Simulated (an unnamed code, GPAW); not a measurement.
# Optical response of a layer of Ga2SeO (model structure)

A sheet has no bulk dielectric constant, so the results for Ga2SeO (model structure) are given per area. The structure is a model built here, which may or may not match a known phase. The cell is first relaxed with the unnamed code.

Program: GPAW 26.7.0. Level of theory: DFT, PBE, plane-wave PAW (GPAW data sets), scalar-relativistic, RPA, optical limit. Results are calculated unless marked as measured.

## 1. The structure

The cell holds 4 atoms: 1 Se, 2 Ga and 1 O. Cell: a = 3.448 Å, b = 3.448 Å, c = 32.521 Å, α = 90.0°, β = 90.0°, γ = 120.0°. All S replaced by O in a single layer of Ga2SeS. Vacuum lies along c. The height across the vacuum is the one that the program set for its solve, not the one typed.

## 2. Relaxation

The structure was built or cut out here, so it is relaxed before any spectrum is computed.

This step: DFT, PBE, plane-wave PAW, default files, scalar-relativistic, relaxation (unnamed code).

input.yaml

```yaml
crystal:
  lattice:
    - [3.4482511101, 2.9e-09, 0.0]
    - [-1.7241255575, 2.9862730585, 0.0]
    - [0.0, 0.0, 20.71316188]
  atoms:
    - { symbol: Se, position: [0.0, 0.0, 0.39474257] }
    - { symbol: Ga, position: [0.6666666667, 0.3333333333, 0.55916283] }
    - { symbol: Ga, position: [0.6666666667, 0.3333333333, 0.44870689] }
    - { symbol: O, position: [0.0, 0.0, 0.60525743] }
  periodic: [true, true, false]
kpoints:
  mp_grid: { grid: [8, 8, 1] }
scf:
  occupations: { method: fermi_dirac, width: 0.05 }
hamiltonian:
  xc: pbe
output:
  forces: true
  stress: true
  write_density: true
  write_potential: true
  elf: true
  volumetric_format: npy
relax:
  f_tol: 0.02
  max_steps: 50
  cell: {}
```

Command:

```console
dft run input.yaml --threads 1 --pin off --max-ram 4096MiB --backend cpu --events-out ev --progress --plain --runs-dir out
```

Numbers of over 12 decimals in the logs are rounded to 6 here.

The log of the run:

```text
Warning: crystal.periodic: the lattice vector that does not repeat stood 0.000° off the slab's normal, 20.713 Å along it as the deck builds it. The run solves the slab on a vector along the normal, 32.521 Å long, with every atom where it was (on the deck's vector they left 16.35 Å outside them, and the widest stretch free of ions among them is 2.29 Å). A fractional position that the run reports is one of the run's ce [...]
crystal.periodic: the lattice vector that does not repeat stood 0.000° off the slab's normal, 20.713 Å along it as the deck builds it. The run solves the slab on a vector along the normal, 32.521 Å long, with every atom where it was (on the deck's vector they left 16.35 Å outside them, and the widest stretch free of ions among them is 2.29 Å). A fractional position that the run reports is one of the run's cell, which [...]
Engine: dft, aarch64-unknown-linux-gnu
Pseudopotentials: kind: paw
Pseudopotential: Se, paw, valence charge 16, recommended cutoff 420 eV (normal), Se.paw
Pseudopotential: Ga, paw, valence charge 13, recommended cutoff 420 eV (normal), Ga.paw
Pseudopotential: O, paw, valence charge 6, recommended cutoff 420 eV (normal), O.paw
Functional definition: PBE
  parameter kappa = 0.804
  parameter beta = 0.066725
  exchange = pbe_x(kappa = kappa, mu = beta*pi^2/3)
  correlation = pbe_c(beta = beta)
Crystal: 4 atoms, lattice volume = 334.881 Å³
Basis set: ecut = 420 eV, 6505 PW (Γ), exchange–correlation on 48×48×450 points (8 copies of the dense FFT grid, shifted against one another)
Bands: 29, of which v1, the nominal top of the filled ones, is band 24 counted from 1 (23 counted from 0)
Symmetry: 6 space group operations
Space group: P3m1 (ITA 156), of the structure as read, at distance tolerance 6.9e-5 Å
k-points: 10 of 64 (time reversal used)
Non-local potential: Se, projectors of the file, l = 0: 2, l = 1: 2, l = 2: 3, l = 3: 1
Non-local potential: Ga, projectors of the file, l = 0: 2, l = 1: 2, l = 2: 3, l = 3: 1
Non-local potential: O, projectors of the file, l = 0: 2, l = 1: 2, l = 2: 1
PAW form: soft (Blöchl's): semilocal exchange-correlation on the pseudo side does not see the compensation charge
PAW one-centre angular grid: Se, 590 points (default); XC on 64 Gauss nodes
PAW one-centre angular grid: Ga, 590 points (default); XC on 64 Gauss nodes
PAW one-centre angular grid: O, 110 points (default); XC on 64 Gauss nodes
Initial density: superposition of atomic densities (neutral atoms: chi_scale 0, normalization atom), corrected by the library's trained network
Initial wavefunctions: pseudopotential atomic-orbital guess
Functional: x = pbe(κ = 0.804, μ = 0.219515), c = pbe(β = 0.066725)
SCF iter   1: F=—  HF=-13602.283215 eV  |F-HF|=—  |Δ(HF+E_count)|=         —  Δρ=1.23e-3  dr2=2.15e-2  ethr=1.77e-3  ⟨swp⟩=11.8  Hψ=1866  notcnv=0
preconditioner: auto → Resta (q_TF=auto, 1.974 Å⁻¹)  ε∞=1.7  [insulator: Δε(μ)=2.163 eV  Ē_g=14.884 eV  σ=0.050 eV  W_gap=1.00  n_scr=20 (ndim 8)  ℏωp=12.5 eV  f_vac=0.767  D(μ)=0.00/eV (n_scr^D=0)  ε∞_Penn≈1.7  vacuum switching on, ρ_ref=1.6e-2 e/Å³]
SCF iter   2: F=—  HF=-13602.289166 eV  |F-HF|=—  |Δ(HF+E_count)|=   5.95e-3  Δρ=2.30e-3  dr2=6.90e-2  ethr=4.47e-5  ⟨swp⟩=3.8  Hψ=772  notcnv=0  defer=7
SCF iter   3: F=—  HF=-13602.282703 eV  |F-HF|=—  |Δ(HF+E_count)|=   6.46e-3  Δρ=7.78e-4  dr2=3.64e-3  ethr=4.47e-5  ⟨swp⟩=2.5  Hψ=382  notcnv=0  defer=7
SCF iter   4: F=—  HF=-13602.282686 eV  |F-HF|=—  |Δ(HF+E_count)|=   1.68e-5  Δρ=2.72e-4  dr2=4.09e-4  ethr=7.58e-6  ⟨swp⟩=2.5  Hψ=454  notcnv=0  defer=7
SCF iter   5: F=—  HF=-13602.282808 eV  |F-HF|=—  |Δ(HF+E_count)|=   1.22e-4  Δρ=9.64e-5  dr2=2.32e-5  ethr=8.52e-7  ⟨swp⟩=2.9  Hψ=495  notcnv=0  defer=7
SCF iter   6: F=—  HF=-13602.282791 eV  |F-HF|=—  |Δ(HF+E_count)|=   1.75e-5  Δρ=3.90e-5  dr2=4.25e-6  ethr=4.84e-8  ⟨swp⟩=3.0  Hψ=653  notcnv=0  defer=7
SCF iter   7: F=—  HF=-13602.282795 eV  |F-HF|=—  |Δ(HF+E_count)|=   3.77e-6  Δρ=1.01e-5  dr2=4.41e-7  ethr=8.86e-9  ⟨swp⟩=2.4  Hψ=491  notcnv=0  defer=7
SCF iter   8: F=-13602.282795 eV  HF=-13602.282795 eV  |F-HF|=3.20e-7  |Δ(HF+E_count)|=   4.48e-7  Δρ=3.53e-6  dr2=2.97e-8  ethr=2.08e-10  ⟨swp⟩=14.0  Hψ=2709  notcnv=0
SCF 1 converged in 8 iterations: F = -13602.282795 eV  dr2 = 2.97e-8
  greatest PAW one-centre occupation: 1.000 electrons in one spin orbital (limit 2), on the Se atom at site 0 (counted from 0), in its partial waves of l = 2
relax step   1: F+E_penalty+E_count = -13602.28279549 eV  Δ(F+E_penalty+E_count) = +0.000e0 eV  max|allowed force component| = 4.494e0 eV/Å  Δτ_max = 0.0000 Å  P = +2.425 N/m  Ω = 334.881 Å³  fix = [c, alpha, beta]  reactions: c +0.000 N/m  (8 SCF iters, dr2 threshold 1.00e-7 eV, accepted)
Crystal: 4 atoms, lattice volume = 340.968 Å³
Basis set: ecut = 420 eV, 6655 PW (Γ), exchange–correlation on 48×48×450 points (8 copies of the dense FFT grid, shifted against one another)
Initial density: handed on by an earlier stage of this run
Initial wavefunctions: those handed on with the density
iter 1 solved again at ethr=1.95e-3 eV; its pass at ethr=3.10e-3 eV (dr2=9.36e-1 eV) is discarded
SCF iter   1: F=—  HF=-13603.467126 eV  |F-HF|=—  |Δ(HF+E_count)|=         —  Δρ=1.26e-2  dr2=9.42e-1  ethr=1.95e-3  ⟨swp⟩=1.9  Hψ=1891  notcnv=0
preconditioner: auto → Resta (q_TF=auto, 1.968 Å⁻¹)  ε∞=1.7  [insulator: Δε(μ)=1.652 eV  Ē_g=14.941 eV  σ=0.050 eV  W_gap=1.00  n_scr=20 (ndim 8)  ℏωp=12.4 eV  f_vac=0.763  D(μ)=0.00/eV (n_scr^D=0)  ε∞_Penn≈1.7  vacuum switching on, ρ_ref=1.6e-2 e/Å³]
SCF iter   2: F=—  HF=-13603.377337 eV  |F-HF|=—  |Δ(HF+E_count)|=   8.98e-2  Δρ=7.45e-3  dr2=1.14e0  ethr=1.95e-3  ⟨swp⟩=4.6  Hψ=738  notcnv=0  defer=3
preconditioner: auto → LDOS  [insulator: Δε(μ)=0.236 eV  Ē_g=15.058 eV  σ=0.050 eV  W_gap=0.82  n_scr=20 (ndim 8)  ℏωp=12.4 eV  f_vac=0.764  D(μ)=0.14/eV (n_scr^D=2)  ε∞_Penn≈1.7  β→1.0]
SCF iter   3: F=—  HF=-13603.299425 eV  |F-HF|=—  |Δ(HF+E_count)|=   7.79e-2  Δρ=6.27e-3  dr2=3.45e-1  ethr=1.95e-3  ⟨swp⟩=4.0  Hψ=546  notcnv=0  defer=3
SCF iter   4: F=—  HF=-13603.253506 eV  |F-HF|=—  |Δ(HF+E_count)|=   4.59e-2  Δρ=1.52e-3  dr2=1.50e-2  ethr=7.18e-4  ⟨swp⟩=2.8  Hψ=584  notcnv=0  defer=7
SCF iter   5: F=—  HF=-13603.253194 eV  |F-HF|=—  |Δ(HF+E_count)|=   3.12e-4  Δρ=1.23e-3  dr2=9.82e-3  ethr=3.13e-5  ⟨swp⟩=3.1  Hψ=561  notcnv=0  defer=8
SCF iter   6: F=—  HF=-13603.251634 eV  |F-HF|=—  |Δ(HF+E_count)|=   1.56e-3  Δρ=2.74e-4  dr2=1.24e-4  ethr=2.05e-5  ⟨swp⟩=2.3  Hψ=407  notcnv=0  defer=8
[...]
SCF iter   4: F=—  HF=-13603.290898 eV  |F-HF|=—  |Δ(HF+E_count)|=   2.58e-3  Δρ=6.02e-4  dr2=9.99e-4  ethr=5.04e-5  ⟨swp⟩=2.8  Hψ=482  notcnv=0  defer=3
SCF iter   5: F=—  HF=-13603.290688 eV  |F-HF|=—  |Δ(HF+E_count)|=   2.10e-4  Δρ=1.51e-4  dr2=1.28e-4  ethr=2.08e-6  ⟨swp⟩=3.0  Hψ=541  notcnv=0  defer=3
SCF iter   6: F=—  HF=-13603.290664 eV  |F-HF|=—  |Δ(HF+E_count)|=   2.42e-5  Δρ=5.39e-5  dr2=7.05e-6  ethr=2.66e-7  ⟨swp⟩=2.4  Hψ=412  notcnv=0  defer=3
SCF iter   7: F=—  HF=-13603.290669 eV  |F-HF|=—  |Δ(HF+E_count)|=   5.17e-6  Δρ=1.89e-5  dr2=8.24e-7  ethr=1.47e-8  ⟨swp⟩=2.9  Hψ=572  notcnv=0  defer=3
SCF iter   8: F=-13603.290670 eV  HF=-13603.290670 eV  |F-HF|=9.34e-8  |Δ(HF+E_count)|=   6.99e-7  Δρ=5.20e-6  dr2=5.50e-8  ethr=8.33e-10  ⟨swp⟩=13.8  Hψ=2786  notcnv=0
SCF 3 converged in 8 iterations: F = -13603.290670 eV  dr2 = 5.50e-8
  Residual-converged pass: ⟨swp⟩=1.0  Hψ=330  notcnv=0  max |occ|·‖R‖ = 6.8e-9 eV (tolerance 1.0e-8 eV)  dr2=5.50e-8  dr2_onsite=3.39e-8  max |Δocc| = 3.0e-12
relax step   3: F+E_penalty+E_count = -13603.29066986 eV  Δ(F+E_penalty+E_count) = -3.901e-2 eV  max|allowed force component| = 1.739e-1 eV/Å  Δτ_max = 0.0562 Å  P = +0.024 N/m  Ω = 337.051 Å³  energy of the carried Pulay correction = -5.782e-4 eV  fix = [c, alpha, beta]  reactions: c +0.000 N/m  (8 SCF iters, dr2 threshold 4.00e-7 eV, accepted)
[...]
relax step   4: F+E_penalty+E_count = -13603.29233569 eV  Δ(F+E_penalty+E_count) = -1.666e-3 eV  max|allowed force component| = 2.938e-2 eV/Å  Δτ_max = 0.0106 Å  P = +0.041 N/m  Ω = 337.454 Å³  energy of the carried Pulay correction = -6.853e-4 eV  fix = [c, alpha, beta]  reactions: c +0.000 N/m  (6 SCF iters, dr2 threshold 4.00e-7 eV, accepted)
[...]
relax step   5: F+E_penalty+E_count = -13603.29233091 eV  Δ(F+E_penalty+E_count) = +4.789e-6 eV  max|allowed force component| = 1.735e-3 eV/Å  Δτ_max = 0.0021 Å  P = +0.018 N/m  Ω = 337.710 Å³  energy of the carried Pulay correction = -7.532e-4 eV  fix = [c, alpha, beta]  reactions: c +0.000 N/m  (5 SCF iters, dr2 threshold 5.39e-8 eV, accepted)
Initial wavefunctions: pseudopotential atomic-orbital guess (no wavefunctions were taken with the density)
iter 1 solved again at ethr=6.46e-7 eV; its pass at ethr=3.10e-3 eV (dr2=3.10e-4 eV) is discarded
SCF iter   1: F=—  HF=-13603.288458 eV  |F-HF|=—  |Δ(HF+E_count)|=         —  Δρ=1.39e-4  dr2=1.67e-6  ethr=6.46e-7  ⟨swp⟩=5.0  Hψ=2654  notcnv=0
preconditioner: auto → Resta (q_TF=auto, 1.971 Å⁻¹)  ε∞=1.7  [insulator: Δε(μ)=0.395 eV  Ē_g=14.867 eV  σ=0.050 eV  W_gap=0.96  n_scr=20 (ndim 8)  ℏωp=12.5 eV  f_vac=0.762  D(μ)=0.03/eV (n_scr^D=0)  ε∞_Penn≈1.7  vacuum switching on, ρ_ref=1.6e-2 e/Å³]
SCF iter   2: F=—  HF=-13603.291437 eV  |F-HF|=—  |Δ(HF+E_count)|=   2.98e-3  Δρ=7.01e-5  dr2=6.78e-7  ethr=3.49e-9  ⟨swp⟩=4.0  Hψ=755  notcnv=0
SCF iter   3: F=—  HF=-13603.292710 eV  |F-HF|=—  |Δ(HF+E_count)|=   1.27e-3  Δρ=2.94e-5  dr2=9.17e-7  ethr=1.41e-9  ⟨swp⟩=2.8  Hψ=520  notcnv=0
SCF iter   4: F=—  HF=-13603.293109 eV  |F-HF|=—  |Δ(HF+E_count)|=   3.99e-4  Δρ=5.80e-6  dr2=5.11e-7  ethr=1.41e-9  ⟨swp⟩=2.6  Hψ=418  notcnv=0
SCF iter   5: F=—  HF=-13603.293137 eV  |F-HF|=—  |Δ(HF+E_count)|=   2.83e-5  Δρ=1.70e-6  dr2=9.05e-9  ethr=1.06e-9  ⟨swp⟩=2.1  Hψ=347  notcnv=0
SCF iter   6: F=—  HF=-13603.293143 eV  |F-HF|=—  |Δ(HF+E_count)|=   6.33e-6  Δρ=3.97e-7  dr2=7.00e-10  ethr=1.88e-11  ⟨swp⟩=2.9  Hψ=520  notcnv=0
SCF iter   7: F=—  HF=-13603.293144 eV  |F-HF|=—  |Δ(HF+E_count)|=   1.93e-7  Δρ=1.16e-7  dr2=9.99e-11  ethr=1.46e-12  ⟨swp⟩=3.2  Hψ=609  notcnv=0
SCF iter   8: F=—  HF=-13603.293144 eV  |F-HF|=—  |Δ(HF+E_count)|=   6.29e-9  Δρ=5.82e-8  dr2=2.26e-11  ethr=1.00e-12  ⟨swp⟩=2.3  Hψ=375  notcnv=0
SCF iter   9: F=-13603.293144 eV  HF=-13603.293144 eV  |F-HF|=6.82e-10  |Δ(HF+E_count)|=   4.60e-9  Δρ=1.92e-8  dr2=1.11e-12  ethr=1.00e-12  ⟨swp⟩=11.6  Hψ=1859  notcnv=0
SCF 6 converged in 9 iterations: F = -13603.293144 eV  dr2 = 1.11e-12
relax step   6: F+E_penalty+E_count = -13603.29314356 eV  Δ(F+E_penalty+E_count) = -8.127e-4 eV  max|allowed force component| = 1.740e-3 eV/Å  Δτ_max = 0.0000 Å  P = +0.034 N/m  Ω = 337.710 Å³  fix = [c, alpha, beta]  reactions: c +0.000 N/m  stress off target by 3.42e-2 N/m on what of the cell is left free  SCF on the basis re-selected at this cell (its energy is not comparable with the rows above)  (9 SCF iters)
basis re-selected at this cell: Δ(F+E_penalty+E_count) = -8.127e-4 eV, ΔP = +0.016 N/m vs the last step (what re-selecting the basis moved, of the pressure what is left beyond the Pulay correction that the steps carried, after the strain that the cell walked since its last selection, with what the two solves' SCF thresholds leave and, on support functions, any second-order correction that the steps lacked; it is no m [...]
WARN: The output density's exchange-correlation potential varies sharply where the density is thin. Do not read a vacuum level from v_tot or v_xc, or from such a field of the output density. On a cell that repeats whose density bears no net charge and no dipole along the vacuum's axis use v_es (v_loc + v_h of the components); under efield.dipole_correction with no amplitude use v_es + v_field, which holds any externa [...]
SCF converged after 9 iterations
Free energy (F): -13603.293144 eV
Harris-Foulkes:  -13603.293144 eV  (|F-HF|=6.82e-10)
Internal energy: -13603.292727 eV  (E = F + TS)
E sigma→0 (E₀):  -13603.292935 eV
Entropy (-TS):   -0.000416 eV (-0.104 meV/atom)
Fermi energy:    -4.781695 eV
--- Per-component energies (eV) ---
  E_band       = -1125.190850
  E_kinetic    = 521.991716
  E_local      = -128578.608156  (includes V_loc(G=0)·N_el)
  E_nonlocal   = 303.987836
  E_hartree    = 63788.316332
  E_xc         = -314.633214
  E_vxc        = -306.229337  (∫ρ·V_xc dr)
  E_paw        = -6049.052442  (= ΣΔE_a)
  E_vpaw       = -642.967135  (= ΣTr[D̂ρ^β])
  E_aug_tail   = 0.001493  (compensation charges beyond the density's cutoff)
  E_ewald      = 56724.703708
  E_smearing   = -0.000416  (= −TS)
  E_closure    = -0.000000  (closes the sum)
  Σ components = -13603.293144   (vs F -13603.293144, Δ=0.00e0)
--- Forces (eV/Å), atoms counted from 1 ---
  atom   1  Se     0.00000000     0.00000000    -0.00174008
  atom   2  Ga     0.00000000     0.00000000     0.00070374
  atom   3  Ga     0.00000000    -0.00000000     0.00120638
  atom   4  O      0.00000000     0.00000000    -0.00017021
  max |Σ_I F_I| component: 1.73e-7 eV/Å
--- 2D stress c σ (N/m, compression-positive) ---
        0.034233      -0.000000       0.000000
        0.000000       0.034233      -0.000000
        0.000000      -0.000000       0.000000
  P = ½ c Tr σ = 0.0342 N/m
--- Band table (eV; the first three rows and the last of 10) ---
  k-point 0: bands = [... 20 lower, -8.4069, -6.9985, -4.9969, -4.9969, -4.6019, -1.1838, -0.3365, -0.1745, ... 1 higher]
  k-point 1: bands = [... 20 lower, -8.5361, -6.5400, -6.3519, -5.3238, -4.1733, -0.8001, -0.2549, -0.0141, ... 1 higher]
  k-point 2: bands = [... 20 lower, -8.7557, -8.0191, -6.1302, -5.9661, -3.4386, -1.8933, -0.2788, 0.4594, ... 1 higher]
  k-point 9: bands = [... 20 lower, -9.1008, -8.1809, -7.4189, -6.7489, -2.9363, -1.7960, -0.7651, -0.0567, ... 1 higher]
  the weakly bound empty levels are not read free of the cell's end (no_gap_told)
--- Relaxed structure (5 steps of the walk, 5 accepted, 1 SCFs on fresh bases) ---
  F+E_penalty+E_count = -13603.29314356 eV   max|allowed force component| = 1.740e-3 eV/Å   (the final SCF, on the basis selected at the relaxed cell)
  cell:  # Å, volume = 337.7101 Å³
    - [3.462787, 2.8765830230139804e-9, 0]
    - [-1.731393, 2.998861, 0]
    - [0, 0, 32.520857]
  atoms:
    - { symbol: Se, position: [2.312964634590123e-17, -1.2993890019905893e-17, 0.246839] }
    - { symbol: Ga, position: [0.666667, 0.333333, 0.364141] }
    - { symbol: Ga, position: [0.666667, 0.333333, 0.287658] }
    - { symbol: O, position: [2.312964634566432e-17, -1.2499912074869272e-17, 0.380213] }
```

Elapsed: 45 s, on 1 thread of Arm Neoverse V2, shared host; peak memory 0.51 GiB.

With the open boundary the program solves in a cell lengthened to 32.5 Å along the normal; volumes below are of that cell.

Relaxation path:

```tsv
step	energy less that of the first step (eV)	largest force component (eV/Å)	volume (Å³)
1	0.0000	4.4941	334.88
2	-0.9689	0.8674	340.97
3	-1.0079	0.1739	337.05
4	-1.0095	0.0294	337.45
5	-1.0095	0.0017	337.71
6*	-1.0103	0.0017	337.71
```

Relaxation steps marked * repeat the geometry before them on a plane-wave basis chosen anew for their cell, so energy and pressure can jump there.

The run keeps the 6 symmetry operations that it works with, so distortions that break them were not tested.

```tsv
cell as run	before	after	change
a (Å)	3.448	3.463	+0.4 %
b (Å)	3.448	3.463	+0.4 %
```

The atoms that moved most (Å, along periodic axes as changes of fractional coordinates times the final cell, across vacuum about the mean position):

```tsv
atom	dx	dy	dz	length
Ga2	0.000	0.000	0.260	0.260
O4	0.000	0.000	-0.172	0.172
Se1	0.000	0.000	-0.149	0.149
Ga3	0.000	0.000	0.061	0.061
```

The relaxed structure:

```
Se Ga O
1.0
     3.46279    0.00000    0.00000
    -1.73139    2.99886    0.00000
     0.00000    0.00000   32.52086
Se Ga O
1 2 1
Direct
  0.00000 0.00000 0.24684
  0.66667 0.33333 0.36414
  0.66667 0.33333 0.28766
  0.00000 0.00000 0.38021
```

The relaxation ends with a largest force component of 0.0017 eV/Å.

(Continued in part 2 of 2.)

[Machine, clock and banner lines and Python warnings are left out of the logs.]

[Logs are printed without paths, hosts, clocks, repeated set-up lines and the standing remarks that a program may print on its own settings, such as how far it seeks lower states.]

[Hosts, paths, dates, database ids (printed as entryN), source tags and the programs' standing remarks are cut or masked in the printed files.]
